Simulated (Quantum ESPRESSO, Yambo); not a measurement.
# A GW chain in Yambo: RbCl (Pm-3m), part 3 of 3

Wanted: ground state, empty states, screening and self-energy for RbCl (Pm-3m).

Quantum ESPRESSO 7.5 and Yambo 5.3.0; LDA and many-body steps on it, plane waves. Known limits of the many-body steps: not at the basis limit; no spin-orbit coupling; coarse k mesh.

So far. Step 3 (Bands along the symmetry lines): The gap is 4.524 eV, as in the run before at this level. Step 4 (Empty states on the mesh, 4×4×4 mesh, 97 bands): On this mesh the gap is 4.524 eV.

### Step 6. Screening and self-energy, 4×4×4 mesh, 97 bands, screening to 122.5 eV

Now the one-shot GW correction: screening in the RPA, then the self-energy of the levels asked for.

This step: G0W0 on LDA, plane waves, norm-conserving pseudopotentials.

gw1.in reads:

```
HF_and_locXC
gw0
dyson
ppa
em1d
rim_cut
RandQpts= 1000000
RandGvec= 1 RL
EXXRLvcs= 48 Ry
VXCRLvcs= 192 Ry
Chimod= "HARTREE"
% BndsRnXp
 1 | 97 |
%
NGsBlkXp= 9 Ry
% LongDrXp
 1 | 1 | 1 |
%
% GbndRnge
 1 | 97 |
%
DysSolver= "n"
ExtendOut
PPAPntXp= 27.21138 eV
% QPkrange
 1 | 10 | 3 | 12 |
%
```

On the command line:

```console
$ OMP_NUM_THREADS=1 mpirun -n 4 yambo -F gw1.in -J gw1 -C gw1 > gw1.log
```

The program printed:

```text
 Yambo, version 5.3.0

 [02] CORE Variables Setup
 =========================

  [... cell, symmetries and grids as in the set-up ...]

  [02.05] Energies & Occupations
  ==============================

  [X] === General ===
  [X] Electronic Temperature                        :  0.000000  0.000000 [eV K]
  [X] Bosonic    Temperature                        :  0.000000  0.000000 [eV K]
  [X] Finite Temperature mode                       : no
  [X] El. density                                   :  0.26240E+24 [cm-3]
  [X] Fermi Level                                   :  2.403664 [eV]

  [X] === Gaps and Widths ===
  [X] Conduction Band Min                           :  4.523523 [eV]
  [X] Valence Band Max                              :  0.000000 [eV]
  [X] Filled Bands                                  :   8
  [X] Empty Bands                                   :    9   97
  [X] Direct Gap                                    :  4.620108 [eV]
  [X] Direct Gap localized at k                     :  1
  [X] Indirect Gap                                  :  4.523523 [eV]
  [X] Indirect Gap between kpts                     :   6   1
  [X] Last valence band width                       :  1.274459 [eV]
  [X] 1st conduction band width                     :  4.785689 [eV]

 [03] Transferred momenta grid and indexing
 ==========================================

 IBZ Q-points                                      :  10
 BZ  Q-points                                      :   64

 K/Q-points units:
 rlu = crystal or reduced units; cc = cartesian coordinates; iku = interal k-units

 Q [ 1]         [rlu]:  0.000000  0.000000  0.000000
 Q [ 2]         [rlu]:  0.000000  0.000000  0.250000
 Q [ 3]         [rlu]:  0.000000  0.000000 -0.500000
 Q [ 4]         [rlu]:  0.000000  0.250000  0.250000
 Q [ 5]         [rlu]:  0.000000  0.250000 -0.500000
 Q [ 6]         [rlu]:  0.000000 -0.500000 -0.500000
 Q [ 7]         [rlu]:  0.250000  0.250000  0.250000
 Q [ 8]         [rlu]:  0.250000  0.250000 -0.500000
 Q [ 9]         [rlu]:  0.250000 -0.500000 -0.500000
 Q [10]         [rlu]: -0.500000 -0.500000 -0.500000

 [04] Coloumb potential Random Integration (RIM)
 ===============================================

  [04.01] RIM initialization
  ==========================

  * Diagonal components only detected *

  8 x (sBL volume)        :  0.075352 [a.u.]
  sBZ random points       :  1000000
  Points outside the sBZ  :   7992674
  RL volume               :  0.602820 [a.u.]
  Integrated volume       :  0.603372 [a.u.]

  [04.02] RIM integrals
  =====================

  Gamma point sphere radius             :  0.076615 [a.u.]
  Points outside the sphere             :   799758
  [Int_sBZ(q=0) 1/q^2]*(Vol_sBZ)^(-1/3) =:  7.677921
                                 should be <:  7.795600

  Summary of Coulomb integrals for non-metallic bands |Q|[au] RIM/Bare

  Q [1] 0.100000E-4 0.984904 * Q [2] 0.211188 1.050352
  Q [4] 0.298665 1.048056 * Q [7] 0.365788 1.034451
  Q [3] 0.422376 1.019613 * Q [5] 0.472231 1.017752
  Q [8] 0.517303 1.015471 * Q [6] 0.597330 1.012155
  Q [9] 0.633564 1.010963 * Q [10] 0.731577 1.008585

 [05] Dipoles
 ============

  [05.01] Setup: observables and procedures
  =========================================

 [06] Dynamic Dielectric Matrix (PPA)
 ====================================

 [WR./gw1//ndb.pp]---------------------------------------------------------------
  Brillouin Zone Q/K grids (IBZ/BZ)                :   10   64   10   64
  RL vectors                                       :  3071 [WF]
  Coulomb cutoff potential                         : none
  Electronic Temperature                           :  0.000000 [K]
  Bosonic    Temperature                           :  0.000000 [K]
  PPA    diel. fun.  energies                      : Slater exchange(X)+Perdew & Wang(C)
  wavefunctions                                    : Slater exchange(X)+Perdew & Wang(C)
  Global Gauge                                     : length
  X matrix size                                    :  203
  X band range                                     :    1   97
  X e/h energy range                               : -1.000000 -1.000000 [eV]
  X Time ordering                                  : R
  X Hxc Kernel                                     : HARTREE
  X Drude frequency                                :  0.000000  0.000000
  X poles                                          :  100.0000 [o/o]
  RL vectors in the sum                            :  3071
  [r,Vnl] included                                 : yes
  Field direction                                  :  0.577350E-5  0.577350E-5  0.577350E-5
  BZ energy Double Grid                            : no
  BZ energy DbGd points                            : 0
  BZ Q point size factor                           : -1.000000
  X Optical Averaged directions                    : none

 [07] Local Exchange-Correlation + Non-Local Fock
 ================================================

 [VXC] Plane waves :  18613
 [EXS] Plane waves :  2373

 QP @ state[ 1 ] K range:   1  10
 QP @ state[ 1 ] b range:   3  12

 [xc] Functional : Slater exchange(X)+Perdew & Wang(C)
 [xc] LIBXC used to calculate xc functional
  PP Number of Atomic Species                      :  2
  NLCC RL compoments                               :  18613
  PP Number of Atomic Species                      :  2
  NLCC RL compoments                               :  18613

 [xc] E_xc :  -6.572654 [Ha]
      E_xc :  -13.14531 [Ry]

  Local XC kind (lXC) : Slater exchange(X)+Perdew & Wang(C)
  Non-Local XC kind (nlXC) : Hartree-Fock

  Corrections @ K [1] :  [eV]
 <3|nlXC|3> = -20.85192  0.50329E-17 <3|lXC|3> = -15.14122 -0.28326E-15
 <4|nlXC|4> = -20.85188  0.89897E-18 <4|lXC|4> = -15.14122  0.94410E-16
 <5|nlXC|5> = -20.85193 -0.29536E-17 <5|lXC|5> = -15.14122  0.94265E-16
 <6|nlXC|6> = -18.47490  0.49251E-17 <6|lXC|6> = -14.04641 -0.47205E-16
 <7|nlXC|7> = -18.47492 -0.41982E-17 <7|lXC|7> = -14.04641 -0.18881E-15
 <8|nlXC|8> = -18.47494  0.40524E-17 <8|lXC|8> = -14.04641  0.60777E-20
 <9|nlXC|9> = -3.920828 -0.23459E-17 <9|lXC|9> = -8.461325 -0.94456E-16
 <10|nlXC|10> = -3.535366 -0.10241E-17 <10|lXC|10> = -8.218430  0.18882E-15
 <11|nlXC|11> = -3.535367 -0.19620E-17 <11|lXC|11> = -8.218430  0.94400E-16
 <12|nlXC|12> = -4.964434 -0.70054E-18 <12|lXC|12> = -10.76823 -0.18890E-15

  Corrections @ K [2] :  [eV]
[...]
Corrections @ K [3] :  [eV]
[...]
Corrections @ K [4] :  [eV]
[...]
Corrections @ K [5] :  [eV]
[...]
[... 4 further k-points ...]
  Corrections @ K [10] :  [eV]
[...]
<8|nlXC|8> = -17.29726 -0.51316E-17 <8|lXC|8> = -12.66372  0.57625E-22
 <9|nlXC|9> = -4.039738 -0.30052E-18 <9|lXC|9> = -9.052995 -0.15343E-15
 <10|nlXC|10> = -4.039656 -0.50004E-18 <10|lXC|10> = -9.052995 -0.27272E-16
 <11|nlXC|11> = -4.039698  0.13682E-17 <11|lXC|11> = -9.052995  0.11691E-15
 <12|nlXC|12> = -5.625691 -0.18116E-17 <12|lXC|12> = -11.07861 -0.59008E-16

  [07.01] Hartree-Fock occupations report
  =======================================

  [Hartree-Fock] === General ===
  [Hartree-Fock] Electronic Temperature             :  0.000000  0.000000 [eV K]
  [Hartree-Fock] Bosonic    Temperature             :  0.000000  0.000000 [eV K]
  [Hartree-Fock] Finite Temperature mode            : no
  [Hartree-Fock] El. density                        :  0.26240E+24 [cm-3]
  [Hartree-Fock] Fermi Level                        :  2.403664 [eV]

  [Hartree-Fock] === Gaps and Widths ===
  [Hartree-Fock] Conduction Band Min                :  9.064020 [eV]
  [Hartree-Fock] Valence Band Max                   : -4.429174 [eV]
  [Hartree-Fock] Filled Bands                       :   8
  [Hartree-Fock] Empty Bands                        :    9   97
  [Hartree-Fock] Direct Gap                         :  13.58914 [eV]
  [Hartree-Fock] Direct Gap localized at k          :  1
  [Hartree-Fock] Indirect Gap                       :  13.49319 [eV]
  [Hartree-Fock] Indirect Gap between kpts          :   6   1
  [Hartree-Fock] Last valence band width            :  1.478825 [eV]
  [Hartree-Fock] 1st conduction band width          :  5.258449 [eV]

 [08] Dyson equation: Newton solver
 ==================================

  [08.01] G0W0 (W PPA)
  ====================

  [  GW  ] Bands range     :    1   97
  [GW/PPA] G damping       :  0.100000 [eV]

  QP @ state[ 1 ] K range:   1  10
  QP @ state[ 1 ] b range:   3  12

   Sc/G bands                                       :    1   97
   Sc/G damping                                     :  0.100000 ev
   Sc bands terminator                              : no
   Sx RL components                                 :  2373

   QP @ state[ 1 ] K range                          :   1  10
   QP @ state[ 1 ] b range                          :   3  12
   GF energies kind                                 : Slater exchange(X)+Perdew & Wang(C)
   GF WF`s kind                                     : Slater exchange(X)+Perdew & Wang(C)
   Xs energies kind                                 : Slater exchange(X)+Perdew & Wang(C)
   Xs WF`s kind                                     : Slater exchange(X)+Perdew & Wang(C)

 [11] Game Over & Game summary
```

This step gave:

* G0W0 gap on the mesh: 7.541 eV
* starting gap on the mesh: 4.524 eV
* k of the valence top: 0, -0.5, -0.5
* k of the conduction bottom: 0, 0, 0
* least direct G0W0 gap on the computed points: 7.638 eV
* Z at the valence top: 0.8079
* Z at the conduction bottom: 0.8666

The gap on the mesh goes from 4.52 eV to 7.54 eV, a correction of +3.02 eV.

Limits: finite bands, cutoff and mesh; no spin-orbit coupling; coarse k mesh. v1 is the top filled band, c1 the lowest empty one. The levels before and after the correction (eV, zero at the valence-band top of each column):

```csv
,conduction bottom,valence top
Kohn-Sham,4.52,0.00
G0W0,7.54,0.00
```

```csv
,level,energy (eV)
Kohn-Sham,Γ v3-v1,-0.097
Kohn-Sham,Γ c1,4.524
Kohn-Sham,Γ c2-c3,5.928
Kohn-Sham,(0 -0.5 -0.5) v3-v2,-0.864
Kohn-Sham,(0 -0.5 -0.5) v1,0.000
Kohn-Sham,(0 -0.5 -0.5) c1,5.838
Kohn-Sham,(0 -0.5 -0.5) c2,6.638
Kohn-Sham,(0 -0.5 -0.5) c3,8.638
G0W0,Γ v3-v1,-0.097
G0W0,Γ c1,7.541
G0W0,Γ c2-c3,9.166
G0W0,(0 -0.5 -0.5) v3-v2,-1.001
G0W0,(0 -0.5 -0.5) v1,0.000
G0W0,(0 -0.5 -0.5) c1,9.045
G0W0,(0 -0.5 -0.5) c2,9.913
G0W0,(0 -0.5 -0.5) c3,12.231
```

### Step 7. Where the time went

Times are wall times on the hardware named with each run, good to a factor of about two.

```csv
step,time,memory (GiB)
ground state,3.1 s,0.25
bands along the symmetry lines,2.9 s,0.24
empty states on the mesh,6 s,0.3
```

### Step 8. What came out

```yaml
lda_gap: 4.52 eV, indirect
g0w0_gap_on_the_mesh: 7.54 eV
gw_settings: 4×4×4 mesh, 97 bands, screening to 122.5 eV, Godby-Needs plasmon pole
known_limits: not at the basis limit; no spin-orbit coupling; coarse k mesh
```

What this shows: G0W0 moves the gap on the mesh from 4.52 eV to 7.54 eV (+3.02 eV), with Z of 0.81 and 0.87 at the edges. The dearest step here is «screening and self-energy». Bands and cutoff are finite, so the gap is not at the basis limit. The miss can reach some tenths of an eV and take either sign; the mesh is an error of its own. The 4×4×4 mesh is coarse for this cell, which bears on the long-range parts of exchange and screening. The many-body steps are scalar-relativistic: spin-orbit coupling is not in them.

[Paths, hosts, dates, memory and timing lines, banners, echoed tables and standing remarks are left out of the program output.]

[Logs are printed without paths, hosts, clocks, repeated set-up lines and the standing remarks that a program may print on its own settings, such as how far it seeks lower states.]

[Runs of the session that timed out or met a known fault of the program may be left out.]

[Hosts, paths, dates, database ids (printed as entryN), source tags and the programs' standing remarks are cut or masked in the printed files.]
